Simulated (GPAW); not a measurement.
# CdS (Hawleyite): what the settings do to the optical spectrum

How far do the settings move the optical read-outs of CdS (Hawleyite)?

Calculated with GPAW 26.7.0; DFT, LDA, plane-wave PAW (GPAW data sets), scalar-relativistic, RPA, optical limit.

## 1. The structure

It takes space group F-43m (No. 216, cubic). The conventional cell has a = 5.833 Å, b = 5.833 Å, c = 5.833 Å, α = 90.00°, β = 90.00°, γ = 90.00°. Cd has 4 S at 2.53 Å nearest. S has 4 Cd at 2.53 Å nearest. Farther neighbours and most contacts between anions are not listed.

Structure file:

```xyz
2
Lattice="0.0000 2.9165 2.9165 2.9165 0.0000 2.9165 2.9165 2.9165 0.0000" Properties=species:S:1:pos:R:3 pbc="T T T"
Cd    0.0000    0.0000    0.0000
S     4.3748    4.3748    4.3748
```

## 2. Bands for the response

At the fixed density, many empty bands are solved on the mesh of the response, since the spectrum sums over them.

This step: DFT, LDA, plane-wave PAW (GPAW data sets), scalar-relativistic, bands at fixed density (GPAW 26.7.0).

nscf.py reads:

```python
from ase.dft.bandgap import bandgap
from gpaw import GPAW, FermiDirac

calc = GPAW('gs.gpw').fixed_density(kpts={'size': (10, 10, 10), 'gamma': True}, nbands=53, convergence={'bands': 47},
                                    occupations=FermiDirac(0.001), txt='nscf.txt')
print('gap (eV)', bandgap(calc, output=None)[0])
print('direct gap (eV)', bandgap(calc, direct=True, output=None)[0])
print('top band over the Fermi level (eV)', min(calc.get_eigenvalues(kpt=k)[46] for k in range(len(calc.get_ibz_k_points()))) - calc.get_fermi_level())
calc.write('full.gpw', mode='all')
```

Started as:

```console
$ OMP_NUM_THREADS=1 python nscf.py
```

Numbers of over 12 decimals in the logs are rounded to 6 here.

Log:

```text
Diagonalizing LCAO Hamiltonian
Converting LCAO to pw mode
convergence criteria:
- Maximum integral of absolute [eigenst]ate change: 4e-08 eV^2 / valence electron
maximum number of iterations: 150

SCF iterations
|iter     |      energy | eigst |  dens |
|iter:   1||             | +3.86 |       |
|iter:   2||             | +2.55 |       |
|iter:   3||             | +1.52 |       |
[...]
|iter:  13||             | -6.92 |       |
|iter:  14||             | -7.31 |       |
|iter:  15||             | -7.72c|       |
SCF steps: 15
  __  _  _
 | _ |_)|_||  |
 |__||  | ||/\| - 26.7.0

Versions:
  Python: 3.12.14
  ASE:    3.29.0
  Numpy:  2.5.5
  Scipy:  1.18.1
  Libxc:  7.0.0

Input parameters:
  mode=PW(ecut=500.0),
  convergence={'bands': 47},
  gpts=array([24, 24, 24]),
  kpts=MonkhorstPack(size=(10, 10, 10), gamma=True),
  maxiter=150,
  nbands=53,
  occupations=Occupations(name='fermi-dirac', width=0.001, fixmagmom=False),
  parallel={},
  xc=XC(name='LDA')

--- standard output ---
gap (eV) 0.846873
direct gap (eV) 0.846873
top band over the Fermi level (eV) 40.353337
```

The job ended after 2.8 min (1 thread of Arm Neoverse N1, shared host; peak memory 0.21 GiB).

Read-outs, printed or worked out from the files:

```
gap on the k-mesh      : 0.8469 eV
direct gap on the mesh : 0.8469 eV
```

## 3. Dielectric function, RPA

Local fields let the induced charge screen the field inside the cell, which as a rule lowers ε, most along directions where the density is uneven.

This step: DFT, LDA, plane-wave PAW (GPAW data sets), scalar-relativistic, RPA, optical limit (GPAW 26.7.0).

df.py reads:

```python
from gpaw.response.df import DielectricFunction

df = DielectricFunction('full.gpw', frequencies={'type': 'nonlinear', 'domega0': 0.03, 'omega2': 8},
                        ecut=50,
                        eta=0.15,
                        nbands=47,
                        txt='df.txt')
for direction in ['x']:
    df.get_dielectric_function(xc='RPA', direction=direction, filename=f'df_{direction}.csv')
```

Started as:

```console
$ OMP_NUM_THREADS=1 python df.py
```

Log:

```text
Using integrator: PointIntegrator
NonLinearFrequencyDescriptor(from 0.000 to 57.067 eV, 482 points)
Nonperiodic BCs:  [False False False]
Using integrator: PointIntegrator
NonLinearFrequencyDescriptor(from 0.000 to 57.067 eV, 482 points)
Nonperiodic BCs:  [False False False]

Calculating chi0 body with:
    Ground state adapter containing:
    Number of spins: 1
    Number of kpoints: 1000
    Number of irreducible kpoints: 47
    Number of completely occupied states: 9
    Number of partially occupied states: 9

    Linear response parametrization:
    q_c: [0.0, 0.0, 0.0]
[...]
Calculating chi0 optical extensions with:
    Ground state adapter containing:
    Number of spins: 1
    Number of kpoints: 1000
    Number of irreducible kpoints: 47
    Number of completely occupied states: 9
    Number of partially occupied states: 9

    Linear response parametrization:
    Number of frequency points: 482
    Planewave cutoff: 50.0
    Number of bands: 47
    Number of planewaves: 51
    Broadening (eta): 0.15
Integrating chi0 head and wings.

Symmetries of q_c:
    Direct symmetries (Uq -> q): 24
    Indirect symmetries (TUq -> q): 24
In total 48 allowed symmetries.

47 groups of equivalent kpoints. 95.3% reduction.

Integral kind: spectral function wings
```

Wall time 24 s (1 thread); peak memory 0.28 GiB.

Read-outs, printed or worked out from the files:

* electronic dielectric constant ε∞, mean over x, y and z (by symmetry where fewer were run): 6.930

The Im ε, E ∥ x has structure finer than the step of the table below, so its rows give means over 0.25 eV, whole bins alone (the curve runs from 0 to 14.0 eV). Peaks (eV: height): 0.845: 2.25, 1.626: 2.88, 3.636: 5.52, 4.068: 5.59, 5.816: 7.01, 7.496: 5.73.

Sum at mesh points, not converged in k; values under the direct gap are tails of Lorentzian lines. Im ε, E ∥ x against photon energy; means over each step:

```
photon energy (eV)  Im ε, E ∥ x
              0.25        0.126
              0.50        0.416
              0.75         1.58
              1.00         1.37
              1.25        0.820
              1.50         1.97
              1.75         2.13
              2.00         1.76
              2.25         1.96
              2.50         2.29
              2.75         2.73
              3.00         3.27
              3.25         3.26
              3.50         4.33
              3.75         4.89
              4.00         5.17
              4.25         4.79
              4.50         3.91
              4.75         4.37
              5.00         5.12
              5.25         5.07
              5.50         6.28
              5.75         6.80
              6.00         6.43
              6.25         5.43
              6.50         4.69
              6.75         4.45
              7.00         4.86
              7.25         5.04
              7.50         5.58
              7.75         4.98
              8.00         4.67
              8.25         4.59
              8.50         3.75
              8.75         2.90
              9.00         2.56
              9.25         2.29
              9.50         1.98
              9.75         1.73
             10.00         1.65
             10.25         1.58
             10.50         1.50
             10.75         1.49
             11.00         1.40
             11.25         1.46
             11.50         1.45
             11.75         1.35
             12.00         1.17
             12.25         1.13
             12.50         1.15
             12.75         1.08
             13.00        0.944
             13.25        0.834
             13.50        0.808
             13.75        0.922
```

## 4. Scissors of 0.4 eV

The gap is opened by hand; the transitions move up and the static response falls.

Changes to df.py since step 3:

```diff
@@ -6,2 +6,3 @@
                         nbands=47,
+                        eshift=0.4,
                         txt='df.txt')
```

Started as:

```console
$ OMP_NUM_THREADS=1 python df.py
```

Log:

```text
Using integrator: PointIntegrator
NonLinearFrequencyDescriptor(from 0.000 to 57.067 eV, 482 points)
Nonperiodic BCs:  [False False False]
Using integrator: PointIntegrator
NonLinearFrequencyDescriptor(from 0.000 to 57.067 eV, 482 points)
Nonperiodic BCs:  [False False False]

Calculating chi0 body with:
    Ground state adapter containing:
    Number of spins: 1
    Number of kpoints: 1000
    Number of irreducible kpoints: 47
    Number of completely occupied states: 9
    Number of partially occupied states: 9

    Linear response parametrization:
    q_c: [0.0, 0.0, 0.0]
[...]
Calculating chi0 optical extensions with:
    Ground state adapter containing:
    Number of spins: 1
    Number of kpoints: 1000
    Number of irreducible kpoints: 47
    Number of completely occupied states: 9
    Number of partially occupied states: 9

    Linear response parametrization:
    Number of frequency points: 482
    Planewave cutoff: 50.0
    Number of bands: 47
    Number of planewaves: 51
    Broadening (eta): 0.15
Integrating chi0 head and wings.

Symmetries of q_c:
    Direct symmetries (Uq -> q): 24
    Indirect symmetries (TUq -> q): 24
In total 48 allowed symmetries.

47 groups of equivalent kpoints. 95.3% reduction.

Integral kind: spectral function wings
```

Run time: 24 s. Hardware: 1 thread; peak memory 0.28 GiB.

This step gave:

* electronic dielectric constant ε∞, mean over x, y and z (by symmetry where fewer were run): 6.263

The Im ε has structure finer than the step of the table below, so its rows give means over 0.5 eV, whole bins alone (the curve runs from 0 to 14.0 eV). Peaks (eV: height): base run 0.85: 2.25, 1.63: 2.88, 3.64: 5.52, 4.07: 5.59, 5.82: 7.01, 7.50: 5.73; scissors of 0.4 eV 1.25: 2.27, 2.02: 2.90, 4.07: 5.53, 4.47: 5.60, 6.23: 7.03, 7.85: 5.73.

The runs together. Im ε against photon energy; means over each step:

```
photon energy (eV)  base run  scissors of 0.4 eV
               0.5     0.531               0.122
               1.0      1.38               0.934
               1.5      1.83                1.18
               2.0      1.80                2.03
               2.5      2.29                1.86
               3.0      3.21                2.47
               3.5      4.27                3.28
               4.0      4.92                4.55
               4.5      4.15                4.98
               5.0      4.94                4.14
               5.5      6.12                5.07
               6.0      6.36                6.48
               6.5      4.73                6.04
               7.0      4.80                4.60
               7.5      5.36                4.93
               8.0      4.72                5.32
               8.5      3.76                4.67
               9.0      2.55                3.42
               9.5      1.99                2.47
              10.0      1.65                1.89
              10.5      1.52                1.63
              11.0      1.43                1.51
              11.5      1.44                1.43
              12.0      1.19                1.42
              12.5      1.14                1.16
              13.0     0.952                1.13
              13.5     0.834               0.906
```

ε∞ goes from 6.93 to 6.26, at about the same cost with the bands' step included (this step alone took 24 s, against 24 s).

## 5. Scissors of 0.8 eV

Changes to df.py since step 4:

```diff
@@ -6,3 +6,3 @@
                         nbands=47,
-                        eshift=0.4,
+                        eshift=0.8,
                         txt='df.txt')
```

Started as:

```console
$ OMP_NUM_THREADS=1 python df.py
```

Log:

```text
Using integrator: PointIntegrator
NonLinearFrequencyDescriptor(from 0.000 to 57.067 eV, 482 points)
Nonperiodic BCs:  [False False False]
Using integrator: PointIntegrator
NonLinearFrequencyDescriptor(from 0.000 to 57.067 eV, 482 points)
Nonperiodic BCs:  [False False False]

Calculating chi0 body with:
    Ground state adapter containing:
    Number of spins: 1
    Number of kpoints: 1000
    Number of irreducible kpoints: 47
    Number of completely occupied states: 9
    Number of partially occupied states: 9

    Linear response parametrization:
    q_c: [0.0, 0.0, 0.0]
[...]
Calculating chi0 optical extensions with:
    Ground state adapter containing:
    Number of spins: 1
    Number of kpoints: 1000
    Number of irreducible kpoints: 47
    Number of completely occupied states: 9
    Number of partially occupied states: 9

    Linear response parametrization:
    Number of frequency points: 482
    Planewave cutoff: 50.0
    Number of bands: 47
    Number of planewaves: 51
    Broadening (eta): 0.15
Integrating chi0 head and wings.

Symmetries of q_c:
    Direct symmetries (Uq -> q): 24
    Indirect symmetries (TUq -> q): 24
In total 48 allowed symmetries.

47 groups of equivalent kpoints. 95.3% reduction.

Integral kind: spectral function wings
```

Elapsed: 24 s, on 1 thread; peak memory 0.28 GiB.

Read-outs, printed or worked out from the files:

```
electronic dielectric constant ε∞, mean over x, y and z (by symmetry where fewer were run) : 5.789
main peak of Im epsilon, first axis                                                        : 6.624 eV
```

The Im ε has structure finer than the step of the table below, so its rows give means over 0.25 eV, whole bins alone (the curve runs from 0 to 14.0 eV). Peaks (eV: height): base run 0.845: 2.25, 1.626: 2.88, 3.636: 5.52, 4.068: 5.59, 5.816: 7.01, 7.496: 5.73; scissors of 0.8 eV 1.662: 2.26, 2.432: 2.88, 4.470: 5.54, 4.840: 5.60, 6.602: 7.01, 8.269: 5.77.

The runs together. Table of Im ε by photon energy; means over each step:

```
photon energy (eV)  base run  scissors of 0.8 eV
              0.25     0.126              0.0259
              0.50     0.416              0.0563
              0.75      1.58              0.0993
              1.00      1.37               0.177
              1.25     0.820               0.386
              1.50      1.97                1.32
              1.75      2.13                1.67
              2.00      1.76               0.831
              2.25      1.96                1.64
              2.50      2.29                2.37
              2.75      2.73                1.77
              3.00      3.27                1.94
              3.25      3.26                2.17
              3.50      4.33                2.68
              3.75      4.89                3.20
              4.00      5.17                3.35
              4.25      4.79                3.92
              4.50      3.91                5.09
              4.75      4.37                4.98
              5.00      5.12                4.95
              5.25      5.07                4.14
              5.50      6.28                4.16
              5.75      6.80                5.08
              6.00      6.43                5.00
              6.25      5.43                6.09
              6.50      4.69                6.75
              6.75      4.45                6.61
              7.00      4.86                5.66
              7.25      5.04                4.84
              7.50      5.58                4.43
              7.75      4.98                4.83
              8.00      4.67                4.98
              8.25      4.59                5.59
              8.50      3.75                5.13
              8.75      2.90                4.74
              9.00      2.56                4.67
              9.25      2.29                4.01
              9.50      1.98                3.06
              9.75      1.73                2.63
             10.00      1.65                2.37
             10.25      1.58                2.08
             10.50      1.50                1.78
             10.75      1.49                1.69
             11.00      1.40                1.60
             11.25      1.46                1.54
             11.50      1.45                1.50
             11.75      1.35                1.44
             12.00      1.17                1.44
             12.25      1.13                1.48
             12.50      1.15                1.39
             12.75      1.08                1.23
             13.00     0.944                1.13
             13.25     0.834                1.18
             13.50     0.808                1.10
             13.75     0.922               0.996
```

ε∞ goes from 6.93 to 5.79, at about the same cost with the bands' step included (this step alone took 24 s, against 24 s).

## 6. Scissors of 1.2 eV

Changes to df.py since step 5:

```diff
@@ -6,3 +6,3 @@
                         nbands=47,
-                        eshift=0.8,
+                        eshift=1.2,
                         txt='df.txt')
```

Started as:

```console
$ OMP_NUM_THREADS=1 python df.py
```

Log:

```text
Using integrator: PointIntegrator
NonLinearFrequencyDescriptor(from 0.000 to 57.067 eV, 482 points)
Nonperiodic BCs:  [False False False]
Using integrator: PointIntegrator
NonLinearFrequencyDescriptor(from 0.000 to 57.067 eV, 482 points)
Nonperiodic BCs:  [False False False]

Calculating chi0 body with:
    Ground state adapter containing:
    Number of spins: 1
    Number of kpoints: 1000
    Number of irreducible kpoints: 47
    Number of completely occupied states: 9
    Number of partially occupied states: 9

    Linear response parametrization:
    q_c: [0.0, 0.0, 0.0]
[...]
Calculating chi0 optical extensions with:
    Ground state adapter containing:
    Number of spins: 1
    Number of kpoints: 1000
    Number of irreducible kpoints: 47
    Number of completely occupied states: 9
    Number of partially occupied states: 9

    Linear response parametrization:
    Number of frequency points: 482
    Planewave cutoff: 50.0
    Number of bands: 47
    Number of planewaves: 51
    Broadening (eta): 0.15
Integrating chi0 head and wings.

Symmetries of q_c:
    Direct symmetries (Uq -> q): 24
    Indirect symmetries (TUq -> q): 24
In total 48 allowed symmetries.

47 groups of equivalent kpoints. 95.3% reduction.

Integral kind: spectral function wings
```

Run time: 24 s. Hardware: 1 thread; peak memory 0.28 GiB.

Read-outs, printed or worked out from the files:

| Item | Value |
| --- | --- |
| electronic dielectric constant ε∞, mean over x, y and z (by symmetry where fewer were run) | 5.421 |
| main peak of Im epsilon, first axis | 7.029 eV |

The Im ε has structure finer than the step of the table below, so its rows give means over 0.5 eV, whole bins alone (the curve runs from 0 to 14.0 eV). Peaks (eV: height): base run 0.85: 2.25, 1.63: 2.88, 3.64: 5.52, 4.07: 5.59, 5.82: 7.01, 7.50: 5.73; scissors of 1.2 eV 2.06: 2.27, 2.82: 2.92, 4.84: 5.54, 5.27: 5.62, 7.04: 7.02, 8.70: 5.75.

The runs together. Table of Im ε by photon energy; means over each step:

```
photon energy (eV)  base run  scissors of 1.2 eV
               0.5     0.531              0.0351
               1.0      1.38              0.0897
               1.5      1.83               0.270
               2.0      1.80                1.48
               2.5      2.29                1.16
               3.0      3.21                2.12
               3.5      4.27                2.02
               4.0      4.92                2.90
               4.5      4.15                3.56
               5.0      4.94                5.01
               5.5      6.12                4.65
               6.0      6.36                4.55
               6.5      4.73                5.49
               7.0      4.80                6.70
               7.5      5.36                5.34
               8.0      4.72                4.62
               8.5      3.76                5.26
               9.0      2.55                4.99
               9.5      1.99                4.42
              10.0      1.65                2.90
              10.5      1.52                2.27
              11.0      1.43                1.76
              11.5      1.44                1.59
              12.0      1.19                1.48
              12.5      1.14                1.47
              13.0     0.952                1.33
              13.5     0.834                1.16
```

ε∞ goes from 6.93 to 5.42, at about the same cost with the bands' step included (this step alone took 24 s, against 24 s).

[end of part 1 of 2]

[Machine, clock and banner lines and Python warnings are left out of the logs.]

[Logs are printed without paths, hosts, clocks, repeated set-up lines and the standing remarks that a program may print on its own settings, such as how far it seeks lower states.]

[Hosts, paths, dates, database ids (printed as entryN), source tags and the programs' standing remarks are cut or masked in the printed files.]
